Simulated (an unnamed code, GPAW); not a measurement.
**TiSe2: what the settings do to the optical spectrum**

Aim: to see which settings the spectrum of TiSe2 depends on. The cell is first relaxed with the unnamed code.

Program: GPAW 26.7.0. Level of theory: DFT, LDA, plane-wave PAW (GPAW data sets), scalar-relativistic, RPA, optical limit. Results are calculated unless marked as measured.

### Step 1. Set-up

The cell holds 3 atoms: 2 Se and 1 Ti. Cell: a = 3.536 Å, b = 3.536 Å, c = 29.929 Å, α = 90.0°, β = 90.0°, γ = 120.0°. It derives from TiSe2. One layer cut from layered TiSe2. Vacuum lies along c. The height across the vacuum is the one that the program set for its solve, not the one typed.

### Step 2. Relaxation

The structure was built or cut out here, so it is relaxed before any spectrum is computed.

This step: DFT, LDA, plane-wave PAW, default files, scalar-relativistic, relaxation (unnamed code).

input.yaml

```yaml
crystal:
  lattice:
    - [3.536, 0.0, 0.0]
    - [-1.768, 3.06226583, 0.0]
    - [0.0, 0.0, 19.0644416]
  atoms:
    - { symbol: Se, position: [0.0, 0.0, 0.58037061] }
    - { symbol: Se, position: [0.66666667, 0.33333333, 0.41962939] }
    - { symbol: Ti, position: [0.33333333, 0.66666667, 0.5] }
  periodic: [true, true, false]
kpoints:
  mp_grid: { grid: [7, 7, 1] }
scf:
  occupations: { method: fermi_dirac, width: 0.05 }
hamiltonian:
  xc: lda
output:
  forces: true
  stress: true
relax:
  f_tol: 0.02
  max_steps: 50
  cell: {}
```

The run is started by

```bash
$ dft run input.yaml --threads 1 --pin off --max-ram 4096MiB --backend cpu --events-out ev --progress --plain --runs-dir out
```

Numbers of over 12 decimals in the logs are rounded to 6 here.

The program printed:

```text
[...]
F+E_penalty+E_count = -13220.09822307 eV   max|allowed force component| = 4.305e-3 eV/Å   (the final SCF, on the basis selected at the relaxed cell)
  cell:  # Å, volume = 306.5541 Å³
    - [3.439086, 0.0, 0]
    - [-1.719543, 2.978336, 0]
    - [0, 0, 29.928883]
  atoms:
    - { symbol: Se, position: [0, 0, 0.369799] }
    - { symbol: Se, position: [0.666667, 0.333333, 0.267193] }
    - { symbol: Ti, position: [0.333333, 0.666667, 0.318496] }
[key lines of the parts left out:]
SCF converged after 7 iterations
Free energy (F): -13220.098223 eV
Fermi energy:    -5.607665 eV
P = ½ c Tr σ = -0.0086 N/m
```

It took 15 s on 1 thread of Arm Neoverse V2, shared host; peak memory 0.46 GiB.

With the open boundary the program solves in a cell lengthened to 29.9 Å along the normal; volumes below are of that cell.

Relaxation path:

```
step  energy less that of the first step (eV)  largest force component (eV/Å)  volume (Å³)
   1                                   0.0000                          0.3890       324.08
   2                                  -0.0567                          0.1757       309.66
   3                                  -0.0586                          0.1161       303.74
   4                                  -0.0610                          0.0044       306.55
  5*                                  -0.0603                          0.0043       306.55
```

Relaxation steps marked * repeat the geometry before them on a plane-wave basis chosen anew for their cell, so energy and pressure can jump there.

The run keeps the 12 symmetry operations that it works with, so distortions that break them were not tested.

```
cell as run  before  after  change
      a (Å)   3.536  3.439  -2.7 %
      b (Å)   3.536  3.439  -2.7 %
```

Final coordinates:

```cif
data_structure
_symmetry_space_group_name_H-M 'P 1'
_symmetry_Int_Tables_number 1
_cell_length_a 3.4391
_cell_length_b 3.4391
_cell_length_c 29.9289
_cell_angle_alpha 90.000
_cell_angle_beta 90.000
_cell_angle_gamma 120.000
_cell_volume 306.55
loop_
_atom_site_label
_atom_site_type_symbol
_atom_site_fract_x
_atom_site_fract_y
_atom_site_fract_z
_atom_site_occupancy
Se1 Se 0.00000 0.00000 0.36980 1
Se2 Se 0.66667 0.33333 0.26719 1
Ti3 Ti 0.33333 0.66667 0.31850 1
```

The relaxation ends with a largest force component of 0.0043 eV/Å.

### Step 3. Ground state

The self-consistent density comes first; it also tells whether there is a gap, which decides the occupations and the need for a Drude term.

This step: DFT, LDA, plane-wave PAW (GPAW data sets), scalar-relativistic, ground state (GPAW 26.7.0).

The cell differs from the one that the last finished run ended in (c 29.929 → 19.064 Å).

gs.py

```python
from ase import Atoms
from ase.dft.bandgap import bandgap
from gpaw import GPAW, PW, FermiDirac

atoms = Atoms(['Se', 'Se', 'Ti'],
              cell=[[3.43908570, 0.00000000, 0.00000000],
                    [-1.71954285, 2.97833559, 0.00000000],
                    [0.00000000, 0.00000000, 19.06444160]],
              scaled_positions=[[0.00000000, 0.00000000, 0.58053934],
                                [0.66666667, 0.33333333, 0.41946066],
                                [0.33333333, 0.66666667, 0.50000000]],
              pbc=[True, True, False])
atoms.calc = GPAW(mode=PW(500), xc='LDA', kpts={'size': (8, 8, 1), 'gamma': True},
                  occupations=FermiDirac(0.05), maxiter=150, txt='gs.txt')
print('energy (eV)', atoms.get_potential_energy())
print('Fermi level (eV)', atoms.calc.get_fermi_level())
print('valence electrons', atoms.calc.get_number_of_electrons())
print('gap (eV)', bandgap(atoms.calc, output=None)[0])
print('direct gap (eV)', bandgap(atoms.calc, direct=True, output=None)[0])
atoms.calc.write('gs.gpw')
```

The run is started by

```bash
$ OMP_NUM_THREADS=1 python gs.py
```

The program printed:

```text
__  _  _
 | _ |_)|_||  |
 |__||  | ||/\| - 26.7.0

Versions:
  Python: 3.12.14
  ASE:    3.29.0
  Numpy:  2.5.5
  Scipy:  1.18.1
  Libxc:  7.0.0

Input parameters:
  mode=PW(ecut=500.0),
  kpts=MonkhorstPack(size=(8, 8, 1), gamma=True),
  maxiter=150,
  occupations=Occupations(name='fermi-dirac', width=0.05, fixmagmom=False),
  xc=XC(name='LDA')

Diagonalizing LCAO Hamiltonian
Converting LCAO to pw mode

       Se
[...]
|          0 |       -58.502 |     2.000 |
|        ... |               |           |
|          2 |       -35.037 |     2.000 |
|          3 |       -35.037 |     2.000 |
[...]
|         17 |         3.059 |     0.000 |
|         18 |         3.534 |     0.000 |

No gap
No difference between direct/indirect transitions
vacuum-level: 3.823  # V

--- standard output ---
energy (eV) -19.019980
Fermi level (eV) -1.779031
valence electrons 24.0
gap (eV) 0.0
direct gap (eV) 0.0
[key lines of the parts left out:]
Converged in 13 steps
Free energy:     -19.024683
dipole moment: (-6.430370, -10.946426, 0.000137)  # |e|*Ang
```

Read-outs, printed or worked out from the files:

```
energy       : -19.02 eV
Fermi energy : -1.779 eV
electrons    : 24
```

There are states at the Fermi level within the smearing, so the occupations stay smeared and the carriers get a Drude term.

### Step 4. Bands for the response

The response needs many more empty bands than the density does.

This step: DFT, LDA, plane-wave PAW (GPAW data sets), scalar-relativistic, bands at fixed density (GPAW 26.7.0).

nscf.py

```python
from ase.dft.bandgap import bandgap
from gpaw import GPAW, FermiDirac

calc = GPAW('gs.gpw').fixed_density(kpts={'size': (24, 24, 1), 'gamma': True}, nbands=53, convergence={'bands': 47},
                                    occupations=FermiDirac(0.05), txt='nscf.txt')
print('gap (eV)', bandgap(calc, output=None)[0])
print('direct gap (eV)', bandgap(calc, direct=True, output=None)[0])
print('top band over the Fermi level (eV)', min(calc.get_eigenvalues(kpt=k)[46] for k in range(len(calc.get_ibz_k_points()))) - calc.get_fermi_level())
calc.write('full.gpw', mode='all')
```

The run is started by

```bash
$ OMP_NUM_THREADS=1 python nscf.py
```

The program printed:

```text
Diagonalizing LCAO Hamiltonian
Converting LCAO to pw mode
convergence criteria:
- Maximum integral of absolute [eigenst]ate change: 4e-08 eV^2 / valence electron
maximum number of iterations: 150

SCF iterations
|iter     |      energy | eigst |  dens |
|iter:   1||             | +3.47 |       |
|iter:   2||             | +2.07 |       |
|iter:   3||             | +1.15 |       |
[...]
|iter:  13||             | -6.85 |       |
|iter:  14||             | -7.34 |       |
|iter:  15||             | -7.77c|       |
SCF steps: 15
  __  _  _
 | _ |_)|_||  |
 |__||  | ||/\| - 26.7.0

Versions:
  Python: 3.12.14
  ASE:    3.29.0
  Numpy:  2.5.5
  Scipy:  1.18.1
  Libxc:  7.0.0

Input parameters:
  mode=PW(ecut=500.0),
  convergence={'bands': 47},
  gpts=array([ 18,  18, 100]),
  kpts=MonkhorstPack(size=(24, 24, 1), gamma=True),
  maxiter=150,
  nbands=53,
  occupations=Occupations(name='fermi-dirac', width=0.05, fixmagmom=False),
  parallel={},
  xc=XC(name='LDA')

--- standard output ---
gap (eV) 0.0
direct gap (eV) 0.0
top band over the Fermi level (eV) 17.355585
```

### Step 5. Dielectric function, RPA

Local fields let the induced charge screen the field inside the cell, which as a rule lowers ε, most along directions where the density is uneven.

This step: DFT, LDA, plane-wave PAW (GPAW data sets), scalar-relativistic, RPA, optical limit (GPAW 26.7.0).

df.py

```python
from gpaw.response.df import DielectricFunction

df = DielectricFunction('full.gpw', frequencies={'type': 'nonlinear', 'domega0': 0.03, 'omega2': 8},
                        ecut=30,
                        eta=0.2,
                        nbands=47,
                        truncation='2D',
                        rate=0.1,
                        txt='df.txt')
for direction in ['x', 'z']:
    df.get_polarizability(xc='RPA', direction=direction, filename=f'df_{direction}.csv')
```

The run is started by

```bash
$ OMP_NUM_THREADS=1 python df.py
```

The program printed:

```text
Using integrator: PointIntegrator
NonLinearFrequencyDescriptor(from 0.000 to 77.986 eV, 517 points)
Nonperiodic BCs:  [False False  True]
Using integrator: PointIntegrator
NonLinearFrequencyDescriptor(from 0.000 to 77.986 eV, 517 points)
Nonperiodic BCs:  [False False  True]
Using integrator: PointIntegrator

Calculating chi0 body with:
    Ground state adapter containing:
    Number of spins: 1
    Number of kpoints: 576
    Number of irreducible kpoints: 157
    Number of completely occupied states: 10
    Number of partially occupied states: 13

[...]
Integral kind: spectral function wings

Calculating drude chi0 with:
    Number of frequency points:517
    Plasma frequency decay rate: 0.1 eV

    Ground state adapter containing:
    Number of spins: 1
    Number of kpoints: 576
    Number of irreducible kpoints: 157
    Number of completely occupied states: 10
    Number of partially occupied states: 13

Symmetries of q_c:
    Direct symmetries (Uq -> q): 2
    Indirect symmetries (TUq -> q): 2
In total 4 allowed symmetries.

157 groups of equivalent kpoints. 72.743056% reduction.

Integral kind: intraband
Plasma frequency:
[[1.69+0.j 0.  +0.j 0.  +0.j]
 [0.  +0.j 1.69-0.j 0.  -0.j]
 [0.  +0.j 0.  -0.j 0.  -0.j]]
```

Read-outs, printed or worked out from the files:

| Quantity | Value |
| --- | --- |
| strongest absorbance peak | 3.885 eV |
| peak absorbance | 12.18 % |

Table of absorbance of the free sheet, E ∥ x by photon energy; read off at these points:

```
photon energy (eV)  absorbance of the free sheet, E ∥ x (%)
              0.50                                     3.72
              1.00                                     9.41
              1.14                                     10.2
              1.50                                     6.21
              2.00                                     4.16
              2.50                                     5.52
              3.00                                     5.98
              3.50                                     8.76
              3.89                                     12.2
              4.00                                     11.9
              4.50                                     10.4
              4.89                                     11.2
              5.00                                     11.0
              5.50                                     8.66
              6.00                                     6.38
              6.50                                     5.07
              7.00                                     4.74
              7.50                                     5.63
              8.00                                     8.75
              8.50                                     8.71
              9.00                                     9.34
              9.50                                     10.0
              9.82                                     10.9
             10.00                                     10.7
             10.50                                     9.31
             11.00                                     7.62
             11.50                                     7.24
             12.00                                     6.41
             12.50                                     6.94
             13.00                                     6.30
             13.50                                     5.85
             14.00                                     6.12
             14.31                                     6.54
             14.50                                     6.10
             15.00                                     5.57
             15.50                                     5.43
             16.00                                     4.67
             16.50                                     4.33
             17.00                                     4.89
```

### Step 6. Carrier damping, 0.01 eV

The carriers' scattering rate is a typed number in the Drude term.

df.py: that of step 5 with these lines changed.

```diff
@@ -7,5 +7,5 @@
                         truncation='2D',
-                        rate=0.1,
+                        rate=0.01,
                         txt='df.txt')
-for direction in ['x', 'z']:
+for direction in ['x']:
     df.get_polarizability(xc='RPA', direction=direction, filename=f'df_{direction}.csv')
```

The run is started by

```bash
$ OMP_NUM_THREADS=1 python df.py
```

The program printed:

```text
Using integrator: PointIntegrator
NonLinearFrequencyDescriptor(from 0.000 to 77.986 eV, 517 points)
Nonperiodic BCs:  [False False  True]
Using integrator: PointIntegrator
NonLinearFrequencyDescriptor(from 0.000 to 77.986 eV, 517 points)
Nonperiodic BCs:  [False False  True]
Using integrator: PointIntegrator

Calculating chi0 body with:
    Ground state adapter containing:
    Number of spins: 1
    Number of kpoints: 576
    Number of irreducible kpoints: 157
    Number of completely occupied states: 10
    Number of partially occupied states: 13

[...]
Integral kind: spectral function wings

Calculating drude chi0 with:
    Number of frequency points:517
    Plasma frequency decay rate: 0.01 eV

    Ground state adapter containing:
    Number of spins: 1
    Number of kpoints: 576
    Number of irreducible kpoints: 157
    Number of completely occupied states: 10
    Number of partially occupied states: 13

Symmetries of q_c:
    Direct symmetries (Uq -> q): 2
    Indirect symmetries (TUq -> q): 2
In total 4 allowed symmetries.

157 groups of equivalent kpoints. 72.743056% reduction.

Integral kind: intraband
Plasma frequency:
[[1.69+0.j 0.  +0.j 0.  +0.j]
 [0.  +0.j 1.69-0.j 0.  -0.j]
 [0.  +0.j 0.  -0.j 0.  -0.j]]
```

This step gave:

| Property | Result |
| --- | --- |
| peak absorbance | 12.16 % |

The runs together. Table of absorbance of the free sheet by photon energy; read off at these points:

```
photon energy (eV)  base run (%)  carrier damping, 0.01 eV (%)
              0.50          3.72                          2.00
              1.00          9.41                          9.01
              1.14          10.2                          9.93
              1.50          6.21                          6.02
              2.00          4.16                          4.05
              2.50          5.52                          5.45
              3.00          5.98                          5.93
              3.50          8.76                          8.73
              3.89          12.2                          12.2
              4.00          11.9                          11.8
              4.50          10.4                          10.4
              4.89          11.2                          11.1
              5.00          11.0                          11.0
              5.50          8.66                          8.65
              6.00          6.38                          6.36
              6.50          5.07                          5.06
              7.00          4.74                          4.73
              7.50          5.63                          5.62
              8.00          8.75                          8.74
              8.50          8.71                          8.71
              9.00          9.34                          9.34
              9.50          10.0                          10.0
              9.82          10.9                          10.9
             10.00          10.7                          10.7
             10.50          9.31                          9.31
             11.00          7.62                          7.61
             11.50          7.24                          7.24
             12.00          6.41                          6.41
             12.50          6.94                          6.94
             13.00          6.30                          6.30
             13.50          5.85                          5.85
             14.00          6.12                          6.12
             14.31          6.54                          6.54
             14.50          6.10                          6.09
             15.00          5.57                          5.57
             15.50          5.43                          5.42
             16.00          4.67                          4.67
             16.50          4.33                          4.33
             17.00          4.89                          4.89
```

The strongest peak stays at 3.89 eV.

### Step 7. Local-field cutoff, 15 eV

The size of the dielectric matrix is changed.

df.py

```python
from gpaw.response.df import DielectricFunction

df = DielectricFunction('full.gpw', frequencies={'type': 'nonlinear', 'domega0': 0.03, 'omega2': 8},
                        ecut=15,
                        eta=0.2,
                        nbands=47,
                        truncation='2D',
                        rate=0.1,
                        txt='df.txt')
for direction in ['z']:
    df.get_polarizability(xc='RPA', direction=direction, filename=f'df_{direction}.csv')
```

The run is started by

```bash
$ OMP_NUM_THREADS=1 python df.py
```

The program printed:

```text
Using integrator: PointIntegrator
NonLinearFrequencyDescriptor(from 0.000 to 77.986 eV, 517 points)
Nonperiodic BCs:  [False False  True]
Using integrator: PointIntegrator
NonLinearFrequencyDescriptor(from 0.000 to 77.986 eV, 517 points)
Nonperiodic BCs:  [False False  True]
Using integrator: PointIntegrator

Calculating chi0 body with:
    Ground state adapter containing:
    Number of spins: 1
    Number of kpoints: 576
    Number of irreducible kpoints: 157
    Number of completely occupied states: 10
    Number of partially occupied states: 13

[...]
Integral kind: spectral function wings

Calculating drude chi0 with:
    Number of frequency points:517
    Plasma frequency decay rate: 0.1 eV

    Ground state adapter containing:
    Number of spins: 1
    Number of kpoints: 576
    Number of irreducible kpoints: 157
    Number of completely occupied states: 10
    Number of partially occupied states: 13

Symmetries of q_c:
    Direct symmetries (Uq -> q): 2
    Indirect symmetries (TUq -> q): 2
In total 4 allowed symmetries.

157 groups of equivalent kpoints. 72.743056% reduction.

Integral kind: intraband
Plasma frequency:
[[1.69+0.j 0.  +0.j 0.  +0.j]
 [0.  +0.j 1.69-0.j 0.  -0.j]
 [0.  +0.j 0.  -0.j 0.  -0.j]]
```

The local-field cutoff is low, so local fields may not be converged.

(Part 1 of 2 ends here.)

[Machine, clock and banner lines and Python warnings are left out of the logs.]

[Logs are printed without paths, hosts, clocks, repeated set-up lines and the standing remarks that a program may print on its own settings, such as how far it seeks lower states.]

[Hosts, paths, dates, database ids (printed as entryN), source tags and the programs' standing remarks are cut or masked in the printed files.]
